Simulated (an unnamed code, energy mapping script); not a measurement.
## CoTe2 (Mattagamite): exchange couplings from total energies

Aim: the exchange couplings of CoTe2 (Mattagamite) from the energies of a few collinear orders, and the ordering temperature that they give.

Calculated with the unnamed code; PBEsol with U = 3.5 eV on Co d, ortho-atomic projectors; plane waves, U on orthogonalised atomic orbitals unless named otherwise, collinear spin, no spin–orbit coupling.

The database entry behind the starting cell is an old determination (1938), so it need not match the best structure at ambient conditions.

## (1) The structure

Symmetry: Pnnm, No. 58, orthorhombic system. Conventional cell: a = 5.301 Å, b = 6.298 Å, c = 3.882 Å, α = 90.00°, β = 90.00°, γ = 90.00°. Co has 6 Te at 2.55 to 2.60 Å nearest. Nearest to Te lie 3 Co at 2.55 to 2.60 Å and 1 Te at 2.92 Å. Farther neighbours and most contacts between anions are not listed.

A Hubbard U penalises fractional filling of the shell. It raises the cost of virtual hops to the neighbours, so couplings that rest on such hops usually weaken.

## (2) Run 1 (parallel; cell A, 12 atoms)

Each cell gets its own parallel run on the same mesh, so that most of the mesh error cancels in the differences.

Contents of input.yaml:

```yaml
crystal:
  lattice:
    - [5.301, 0.0, 0.0]
    - [0.0, 6.298, 3.882]
    - [0.0, -6.298, 3.882]
  atoms:
    - { symbol: Co, position: [0.0, 0.0, 0.0], spin: 3.0 }
    - { symbol: Co, position: [0.0, 0.5, 0.5], spin: 3.0 }
    - { symbol: Co, position: [0.5, 0.5, 0.0], spin: 3.0 }
    - { symbol: Co, position: [0.5, 0.0, 0.5], spin: 3.0 }
    - { symbol: Te, position: [0.22, 0.18, 0.82] }
    - { symbol: Te, position: [0.22, 0.68, 0.32] }
    - { symbol: Te, position: [0.28, 0.68, 0.82] }
    - { symbol: Te, position: [0.28, 0.18, 0.32] }
    - { symbol: Te, position: [0.78, 0.32, 0.68] }
    - { symbol: Te, position: [0.78, 0.82, 0.18] }
    - { symbol: Te, position: [0.72, 0.32, 0.18] }
    - { symbol: Te, position: [0.72, 0.82, 0.68] }
magnetization:
  spin_polarized: true
kpoints:
  mp_grid: { grid: [8, 6, 6] }
hamiltonian:
  xc: pbesol
  hubbard:
    sites:
      - { species: Co, l: d, u_eff: 3.5 }
      - { site: 0, l: d, u_eff: 3.5, starting_ns: [{ spin: up, occupation_matrix: co1_major }, { spin: down, occupation_matrix: co1_minor }] }
      - { site: 1, l: d, u_eff: 3.5, starting_ns: [{ spin: up, occupation_matrix: co1_major }, { spin: down, occupation_matrix: co1_minor }] }
      - { site: 2, l: d, u_eff: 3.5, starting_ns: [{ spin: up, occupation_matrix: co2_major }, { spin: down, occupation_matrix: co2_minor }] }
      - { site: 3, l: d, u_eff: 3.5, starting_ns: [{ spin: up, occupation_matrix: co2_major }, { spin: down, occupation_matrix: co2_minor }] }
    projectors: ortho-atomic
    occupation_matrices:
      co1_major:
        matrix:
          - [0.935, 0.0, 0.0, -0.026, 0.036]
          - [0.0, 0.909, 0.026, 0.0, 0.0]
          - [0.0, 0.026, 0.938, 0.0, 0.0]
          - [-0.026, 0.0, 0.0, 0.935, 0.025]
          - [0.036, 0.0, 0.0, 0.025, 0.921]
      co1_minor:
        matrix:
          - [0.826, 0.0, 0.0, -0.135, 0.207]
          - [0.0, 0.43, 0.259, 0.0, 0.0]
          - [0.0, 0.259, 0.775, 0.0, 0.0]
          - [-0.135, 0.0, 0.0, 0.772, 0.2]
          - [0.207, 0.0, 0.0, 0.2, 0.619]
      co2_major:
        matrix:
          - [0.935, 0.0, 0.0, -0.026, -0.036]
          - [0.0, 0.909, -0.026, 0.0, 0.0]
          - [0.0, -0.026, 0.938, 0.0, 0.0]
          - [-0.026, 0.0, 0.0, 0.935, -0.025]
          - [-0.036, 0.0, 0.0, -0.025, 0.921]
      co2_minor:
        matrix:
          - [0.826, 0.0, 0.0, -0.135, -0.207]
          - [0.0, 0.43, -0.259, 0.0, 0.0]
          - [0.0, -0.259, 0.775, 0.0, 0.0]
          - [-0.135, 0.0, 0.0, 0.772, -0.2]
          - [-0.207, 0.0, 0.0, -0.2, 0.619]
scf:
  occupations: { method: fermi_dirac, width: 0.05 }
output:
  eigenvalues: true
```

The run is started by

```
$ dft run input.yaml --threads 8 --pin off --max-ram 61440MiB --backend cuda --events-out ev --progress --plain --runs-dir out
```

Numbers of over 12 decimals in the logs are rounded to 6 here.

Log:

```text
Engine: dft, aarch64-unknown-linux-gnu
Pseudopotentials: kind: paw
Pseudopotential: Co, paw, valence charge 17, recommended cutoff 420 eV (normal), Co.paw
Pseudopotential: Te, paw, valence charge 16, recommended cutoff 420 eV (normal), Te.paw
Functional definition: PBEsol
  exchange = pbesol_x
  correlation = pbesol_c
[...]
Crystal: 12 atoms, lattice volume = 259.207 Å³
Basis set: ecut = 420 eV, 5073 PW (Γ)
Bands: 125, of which v1, the nominal top of the filled ones, is band 98 counted from 1 (97 counted from 0)
Symmetry: 16 space group operations
Space group: Pnnm (ITA 58), of the structure as read, at distance tolerance 6.4e-5 Å
Magnetic group: BNS 58.393 (UNI 491), of the structure as read, at distance tolerance 6.4e-5 Å
k-points: 65 of 288
Non-local potential: Co, projectors of the file, l = 0: 3, l = 1: 2, l = 2: 3, l = 3: 1
Non-local potential: Te, projectors of the file, l = 0: 2, l = 1: 2, l = 2: 2, l = 3: 2
PAW form: soft (Blöchl's): semilocal exchange-correlation on the pseudo side does not see the compensation charge
PAW frozen core: Co, regenerated for the run's functional, and the local potential with it (the file was generated under x = pbe(κ = 0.804, μ = 0.219515), c = pbe(β = 0.066725))
PAW frozen core: Te, regenerated for the run's functional, and the local potential with it (the file was generated under x = pbe(κ = 0.804, μ = 0.219515), c = pbe(β = 0.066725))
PAW one-centre angular grid: Co, 590 points (default); XC on 64 Gauss nodes
PAW one-centre angular grid: Te, 590 points (default); XC on 64 Gauss nodes
Initial density: superposition of atomic densities (chi_scale 0.1, normalization cell)
Starting moments: Σ|m| = 12 μB on 4 of 12 sites
Initial wavefunctions: pseudopotential atomic-orbital guess
[...]
Functional: x = pbesol(κ = 0.804, μ = 0.123457), c = pbesol(β = 0.046)
SCF iter   1: F=—  HF=-75585.781087 eV  |F-HF|=—  |Δ(HF+E_count)|=         —  Δρ=1.89e-1 (↑2.94e-2 ↓1.89e-1)  dr2=8.32e1  dr2_m=2.62e1  M=3.407 μB ∫|m|=4.187 μB  β_m=0.30  ethr=3.10e-3  ⟨swp⟩=6.0  Hψ=59820  notcnv=0  defer=791
preconditioner: auto → Kerker (q_TF=auto, 2.604 Å⁻¹)  [metal: Δε(μ)=0.007 eV  Ē_g=10.180 eV  σ=0.050 eV  W_gap=0.03  n_scr=78 (ndim 8)  ℏωp=21.1 eV  f_vac=0.000  D(μ)=5.05/eV (n_scr^D=26)]
spin=Collinear: Kerker preconditioning applied to the charge; magnetization (m = ρ↑ − ρ↓) channel mixes plain (no charge-response kernel on spin).
SCF iter   2: F=—  HF=-75579.979320 eV  |F-HF|=—  |Δ(HF+E_count)|=    5.80e0  Δρ=7.94e-2 (↑7.94e-2 ↓4.03e-2)  dr2=6.48e0  dr2_m=6.25e0  M=4.007 μB ∫|m|=6.536 μB  β_m=0.30  ethr=3.10e-3  ⟨swp⟩=3.1  Hψ=33981  notcnv=0  defer=2178
[...]
SCF iter   6: F=—  HF=-75578.350560 eV  |F-HF|=—  |Δ(HF+E_count)|=   2.05e-2  Δρ=1.70e-2 (↑1.08e-2 ↓1.70e-2)  dr2=6.70e-2  dr2_m=4.55e-1  M=4.006 μB ∫|m|=6.360 μB  β_m=0.30  ethr=1.53e-4  ⟨swp⟩=2.0  Hψ=28402  notcnv=0  defer=2051
Mixer restart at iter 6: flushing history
spin-set hold released at iteration 6 (site moments contracting): the magnetisation degrees of freedom join the quasi-Newton model from the next iteration; the mixer history was flushed
SCF iter   7: F=—  HF=-75578.421226 eV  |F-HF|=—  |Δ(HF+E_count)|=   7.07e-2  Δρ=1.25e-2 (↑8.53e-3 ↓1.25e-2)  dr2=2.84e-2  dr2_m=2.60e-1  M=4.004 μB ∫|m|=6.318 μB  β_m=0.65  ethr=3.42e-5  ⟨swp⟩=2.0  Hψ=17824  notcnv=0  defer=2051
SCF iter   8: F=—  HF=-75578.514071 eV  |F-HF|=—  |Δ(HF+E_count)|=   9.28e-2  Δρ=4.62e-3 (↑2.77e-3 ↓4.62e-3)  dr2=1.09e-1  dr2_m=2.17e-3  M=4.002 μB ∫|m|=6.136 μB  β_m=0.51  ethr=1.45e-5  ⟨swp⟩=2.0  Hψ=28364  notcnv=0  defer=2051
SCF iter   9: F=—  HF=-75578.499918 eV  |F-HF|=—  |Δ(HF+E_count)|=   1.42e-2  Δρ=1.08e-3 (↑1.08e-3 ↓5.59e-4)  dr2=2.08e-3  dr2_m=3.38e-4  M=4.002 μB ∫|m|=6.165 μB  β_m=0.62  ethr=1.45e-5  ⟨swp⟩=2.0  Hψ=30867  notcnv=0  defer=2048
SCF iter  10: F=—  HF=-75578.499970 eV  |F-HF|=—  |Δ(HF+E_count)|=   5.21e-5  Δρ=9.22e-4 (↑9.22e-4 ↓6.67e-4)  dr2=3.79e-3  dr2_m=6.28e-5  M=4.002 μB ∫|m|=6.163 μB  β_m=0.81  ethr=1.06e-6  ⟨swp⟩=2.0  Hψ=29687  notcnv=0  defer=2048
[...]
SCF 1 converged in 16 iterations: F = -75578.502121 eV  dr2 = 2.77e-9
[...]
SCF converged after 16 iterations
[...]
k-point 1 ↑: bands = ["-81.4363", "-81.4363", "-81.4362", "-81.4362", "-44.9372", "-44.9372", "-44.9372", "-44.9372", "-44.9180", "-44.9180", "-44.9179", "-44.9179", "-44.8508", "-44.8508", "-44.8502", "-44.8502", "-24.2325", "-24.2294", "-24.2294", "-24.2292", "-24.1711", "-24.1701", "-24.1696", "-24.1641", "-24.1541", "-24.1535", "-24.1533", "-24.1525", "-24.1503", "-24.1473", "-24.1469", "-24.1454", "-24.1448",  [...]
  k-point 2 ↑: bands = ["-81.4363", "-81.4362", "-81.4362", "-81.4362", "-44.9372", "-44.9372", "-44.9372", "-44.9372", "-44.9180", "-44.9179", "-44.9179", "-44.9179", "-44.8507", "-44.8507", "-44.8503", "-44.8503", "-24.2319", "-24.2301", "-24.2294", "-24.2293", "-24.1707", "-24.1701", "-24.1683", "-24.1651", "-24.1542", "-24.1539", "-24.1517", "-24.1513", "-24.1488", "-24.1483", "-24.1467", "-24.1466", "-24.1455",  [...]
  k-point 64 ↓: bands = ["-79.9809", "-79.9809", "-79.9809", "-79.9809", "-43.5456", "-43.5456", "-43.5455", "-43.5455", "-43.4561", "-43.4561", "-43.4553", "-43.4553", "-43.4336", "-43.4336", "-43.4336", "-43.4336", "-24.2328", "-24.2328", "-24.2325", "-24.2325", "-24.1802", "-24.1802", "-24.1792", "-24.1792", "-24.1542", "-24.1542", "-24.1537", "-24.1537", "-24.1533", "-24.1533", "-24.1525", "-24.1525", "-24.1523", [...]
Occupation matrices written to <dir>
```

It took 3.8 s on 1 × NVIDIA GB200 with 8 threads of Arm Neoverse V2, shared host; peak memory 1.8 GiB; 15 s of CPU time.

Spin moment in the sphere by atom:

```
atom  spin moment in the sphere (μB)
 Co1                            1.23
 Co2                            1.23
 Co3                            1.23
 Co4                            1.23
 Te5                           -0.06
 Te6                           -0.06
 Te7                           -0.06
 Te8                           -0.06
 Te9                           -0.06
Te10                           -0.06
Te11                           -0.06
Te12                           -0.06
```

The run ends ferromagnetic.

## (3) Compensated +−+− start in cell A (12 atoms)

This order reverses 2 of the 2 neighbours at 3.88 Å, 4 of the 8 neighbours at 4.55 Å and 0 of the 2 neighbours at 5.30 Å, counted for an average magnetic atom.

Changes to input.yaml since step 2:

```diff
@@ -7,5 +7,5 @@
     - { symbol: Co, position: [0.0, 0.0, 0.0], spin: 3.0 }
-    - { symbol: Co, position: [0.0, 0.5, 0.5], spin: 3.0 }
+    - { symbol: Co, position: [0.0, 0.5, 0.5], spin: -3.0 }
     - { symbol: Co, position: [0.5, 0.5, 0.0], spin: 3.0 }
-    - { symbol: Co, position: [0.5, 0.0, 0.5], spin: 3.0 }
+    - { symbol: Co, position: [0.5, 0.0, 0.5], spin: -3.0 }
     - { symbol: Te, position: [0.22, 0.18, 0.82] }
@@ -28,5 +28,5 @@
       - { site: 0, l: d, u_eff: 3.5, starting_ns: [{ spin: up, occupation_matrix: co1_major }, { spin: down, occupation_matrix: co1_minor }] }
-      - { site: 1, l: d, u_eff: 3.5, starting_ns: [{ spin: up, occupation_matrix: co1_major }, { spin: down, occupation_matrix: co1_minor }] }
+      - { site: 1, l: d, u_eff: 3.5, starting_ns: [{ spin: up, occupation_matrix: co1_minor }, { spin: down, occupation_matrix: co1_major }] }
       - { site: 2, l: d, u_eff: 3.5, starting_ns: [{ spin: up, occupation_matrix: co2_major }, { spin: down, occupation_matrix: co2_minor }] }
-      - { site: 3, l: d, u_eff: 3.5, starting_ns: [{ spin: up, occupation_matrix: co2_major }, { spin: down, occupation_matrix: co2_minor }] }
+      - { site: 3, l: d, u_eff: 3.5, starting_ns: [{ spin: up, occupation_matrix: co2_minor }, { spin: down, occupation_matrix: co2_major }] }
     projectors: ortho-atomic
```

Log:

```text
[...]
Crystal: 12 atoms, lattice volume = 259.207 Å³
Basis set: ecut = 420 eV, 5073 PW (Γ)
Bands: 125, of which v1, the nominal top of the filled ones, is band 98 counted from 1 (97 counted from 0)
Symmetry: 4 space group operations
[...]
k-points: 100 of 288
[...]
Starting moments: Σ|m| = 12 μB on 4 of 12 sites
Starting magnetic order: antiferromagnet; a translation exchanges its spin sublattices: spin-degenerate at every k-point
[...]
the translation (0, 0.5, 0.5) carries every atom to within crystal.symmetry.tolerance of an atom of its element with the starting moment reversed, but both spin channels are solved: the dense algebra is the device's
SCF iter   1: F=—  HF=-75585.657743 eV  |F-HF|=—  |Δ(HF+E_count)|=         —  Δρ=1.41e-1 (↑1.41e-1 ↓1.41e-1)  dr2=8.92e1  dr2_m=2.84e1  M=-0.000 μB ∫|m|=4.022 μB  β_m=0.30  ethr=3.10e-3  ⟨swp⟩=6.0  Hψ=92471  notcnv=0  defer=1338
[...]
SCF iter   2: F=—  HF=-75579.636488 eV  |F-HF|=—  |Δ(HF+E_count)|=    6.02e0  Δρ=6.26e-2 (↑6.26e-2 ↓6.26e-2)  dr2=7.37e0  dr2_m=5.41e0  M=-0.000 μB ∫|m|=6.433 μB  β_m=0.30  ethr=3.10e-3  ⟨swp⟩=3.0  Hψ=52314  notcnv=0  defer=3342
[...]
SCF iter   6: F=—  HF=-75577.880028 eV  |F-HF|=—  |Δ(HF+E_count)|=   3.66e-2  Δρ=5.27e-3 (↑5.25e-3 ↓5.27e-3)  dr2=1.90e-2  dr2_m=5.38e-2  M=0.000 μB ∫|m|=6.208 μB  β_m=0.30  ethr=1.39e-4  ⟨swp⟩=2.0  Hψ=43356  notcnv=0  defer=3322
[...]
SCF iter   9: F=—  HF=-75577.989615 eV  |F-HF|=—  |Δ(HF+E_count)|=   4.07e-2  Δρ=2.25e-3 (↑2.25e-3 ↓2.12e-3)  dr2=8.92e-3  dr2_m=9.98e-3  M=-0.000 μB ∫|m|=5.776 μB  β_m=0.64  ethr=9.71e-6  ⟨swp⟩=2.0  Hψ=50474  notcnv=0  defer=3326
[...]
SCF 1 converged in 19 iterations: F = -75577.996051 eV  dr2 = 4.68e-8
[...]
SCF converged after 19 iterations
[...]
Occupation matrices written to <dir>
```

Wall time 5.7 s (1 × NVIDIA GB200 with 8 threads); peak memory 2.1 GiB; 27 s of CPU time.

Spin moment in the sphere by atom:

```
atom  spin moment in the sphere (μB)
 Co1                            1.16
 Co2                           -1.16
 Co3                            1.16
 Co4                           -1.16
 Te5                           -0.01
 Te6                            0.01
 Te7                           -0.01
 Te8                            0.01
 Te9                            0.01
Te10                           -0.01
Te11                           -0.01
Te12                            0.01
```

The run ends antiferromagnetic, 127.57 meV a magnetic atom above the parallel order of its cell, a difference that unlike orbital or electronic states can set, not exchange alone (energies taken at zero occupation width, not the printed F).

## (4) Parallel start in cell B (6 atoms)

The parallel order again, as the reference for this cell.

Contents of input.yaml:

```yaml
crystal:
  lattice:
    - [0.0, 0.0, 3.882]
    - [5.301, 0.0, 0.0]
    - [0.0, 6.298, 0.0]
  atoms:
    - { symbol: Co, position: [0.0, 0.0, 0.0], spin: 3.0 }
    - { symbol: Co, position: [0.5, 0.5, 0.5], spin: 3.0 }
    - { symbol: Te, position: [0.0, 0.22, 0.36] }
    - { symbol: Te, position: [0.5, 0.28, 0.86] }
    - { symbol: Te, position: [0.0, 0.78, 0.64] }
    - { symbol: Te, position: [0.5, 0.72, 0.14] }
magnetization:
  spin_polarized: true
kpoints:
  mp_grid: { grid: [10, 8, 6] }
hamiltonian:
  xc: pbesol
  hubbard:
    sites:
      - { species: Co, l: d, u_eff: 3.5 }
      - { site: 0, l: d, u_eff: 3.5, starting_ns: [{ spin: up, occupation_matrix: co1_major }, { spin: down, occupation_matrix: co1_minor }] }
      - { site: 1, l: d, u_eff: 3.5, starting_ns: [{ spin: up, occupation_matrix: co2_major }, { spin: down, occupation_matrix: co2_minor }] }
    projectors: ortho-atomic
    occupation_matrices:
      co1_major:
        matrix:
          - [0.935, 0.0, 0.0, -0.026, 0.036]
          - [0.0, 0.909, 0.026, 0.0, 0.0]
          - [0.0, 0.026, 0.938, 0.0, 0.0]
          - [-0.026, 0.0, 0.0, 0.935, 0.025]
          - [0.036, 0.0, 0.0, 0.025, 0.921]
      co1_minor:
        matrix:
          - [0.826, 0.0, 0.0, -0.135, 0.207]
          - [0.0, 0.43, 0.259, 0.0, 0.0]
          - [0.0, 0.259, 0.775, 0.0, 0.0]
          - [-0.135, 0.0, 0.0, 0.772, 0.2]
          - [0.207, 0.0, 0.0, 0.2, 0.619]
      co2_major:
        matrix:
          - [0.935, 0.0, 0.0, -0.026, -0.036]
          - [0.0, 0.909, -0.026, 0.0, 0.0]
          - [0.0, -0.026, 0.938, 0.0, 0.0]
          - [-0.026, 0.0, 0.0, 0.935, -0.025]
          - [-0.036, 0.0, 0.0, -0.025, 0.921]
      co2_minor:
        matrix:
          - [0.826, 0.0, 0.0, -0.135, -0.207]
          - [0.0, 0.43, -0.259, 0.0, 0.0]
          - [0.0, -0.259, 0.775, 0.0, 0.0]
          - [-0.135, 0.0, 0.0, 0.772, -0.2]
          - [-0.207, 0.0, 0.0, -0.2, 0.619]
scf:
  occupations: { method: fermi_dirac, width: 0.05 }
output:
  eigenvalues: true
```

Log:

```text
[...]
device memory: the entry about to start is reckoned to put 20.4 GiB on a device that reports 182.5 GiB free
GPU FFT provider: cuFFT
GPU libraries: cuBLAS 13.8.1, cuFFT 12.4.0, cuSOLVER 12.3.2
GPU matrix products: emulated (plane waves: as basis.precision tells), large ones in fixed point in workspaces of 1.00 GiB
Crystal: 6 atoms, lattice volume = 129.603 Å³
[...]
k-point 1 ↑: bands = [... 45 lower, 10.5792, 11.1059, 11.8204, 12.7392, 14.0775, 14.3243, 14.6301, 14.9946, ... 10 higher]
  k-point 2 ↑: bands = [... 45 lower, 10.9253, 11.2268, 12.1393, 12.1795, 13.4980, 13.8867, 14.8430, 14.9929, ... 10 higher]
  k-point 119 ↓: bands = [... 45 lower, 11.3411, 11.6422, 11.6422, 13.8438, 13.8438, 15.1536, 15.1536, 15.6249, ... 10 higher]
Occupation matrices written to <dir>
[key lines of the parts left out:]
SCF converged after 15 iterations
Magnetization: 2.0013 μB (50.0007 up, 47.9993 down)
Free energy (F): -37789.250307 eV
Fermi energy:    13.222927 eV
```

Run time: 2.9 s. Hardware: 1 × NVIDIA GB200 with 8 threads; peak memory 1.5 GiB; 9.3 s of CPU time.

The run ends ferromagnetic. For each magnetic atom its energy differs from the parallel run of the first cell by 0.48 meV, an error that one common reference would have brought in.

## (5) Compensated +− start in cell B (6 atoms)

This order reverses 0 of the 2 neighbours at 3.88 Å, 8 of the 8 neighbours at 4.55 Å and 0 of the 2 neighbours at 5.30 Å, counted for an average magnetic atom.

Changes to input.yaml since step 4:

```diff
@@ -7,3 +7,3 @@
     - { symbol: Co, position: [0.0, 0.0, 0.0], spin: 3.0 }
-    - { symbol: Co, position: [0.5, 0.5, 0.5], spin: 3.0 }
+    - { symbol: Co, position: [0.5, 0.5, 0.5], spin: -3.0 }
     - { symbol: Te, position: [0.0, 0.22, 0.36] }
@@ -22,3 +22,3 @@
       - { site: 0, l: d, u_eff: 3.5, starting_ns: [{ spin: up, occupation_matrix: co1_major }, { spin: down, occupation_matrix: co1_minor }] }
-      - { site: 1, l: d, u_eff: 3.5, starting_ns: [{ spin: up, occupation_matrix: co2_major }, { spin: down, occupation_matrix: co2_minor }] }
+      - { site: 1, l: d, u_eff: 3.5, starting_ns: [{ spin: up, occupation_matrix: co2_minor }, { spin: down, occupation_matrix: co2_major }] }
     projectors: ortho-atomic
```

Log:

```text
[...]
Crystal: 6 atoms, lattice volume = 129.603 Å³
Basis set: ecut = 420 eV, 2557 PW (Γ)
Bands: 63, of which v1, the nominal top of the filled ones, is band 49 counted from 1 (48 counted from 0)
Symmetry: 4 space group operations
[...]
k-points: 156 of 480
[...]
Starting moments: Σ|m| = 6 μB on 2 of 6 sites
[...]
k-point 1 ↑: bands = [... 45 lower, 11.6623, 11.7033, 12.8102, 12.9463, 14.1250, 14.8127, 15.0537, 15.7878, ... 7 higher]
  k-point 2 ↑: bands = [... 45 lower, 11.5968, 11.7249, 12.4695, 12.9420, 13.5930, 14.6233, 14.8938, 15.4915, ... 7 higher]
  k-point 155 ↓: bands = [... 45 lower, 11.3374, 11.4013, 11.6707, 13.5553, 13.6771, 13.7342, 13.8559, 14.9339, ... 6 higher]
Occupation matrices written to <dir>
[key lines of the parts left out:]
SCF converged after 19 iterations
Magnetization: -0.0000 μB (49.0000 up, 49.0000 down)
Free energy (F): -37788.977084 eV
Fermi energy:    13.243988 eV
```

The job ended after 3.7 s (1 × NVIDIA GB200 with 8 threads; peak memory 1.7 GiB; 12 s of CPU time).

The run ends antiferromagnetic, 139.18 meV a magnetic atom above the parallel order of its cell, a difference that unlike orbital or electronic states can set, not exchange alone (energies taken at zero occupation width, not the printed F).

(Continued in part 2 of 2.)

[Logs and program files are shortened in this print: banners, set-up blocks, solver, clock and traceback lines can be left out without a mark of their own.]

[Logs are printed without paths, hosts, clocks, repeated set-up lines and the standing remarks that a program may print on its own settings, such as how far it seeks lower states.]

[Hosts, paths, dates, database ids (printed as entryN), source tags and the programs' standing remarks are cut or masked in the printed files.]

[Where a cell is said to come from a database of computed structures, the database is the Materials Project.]
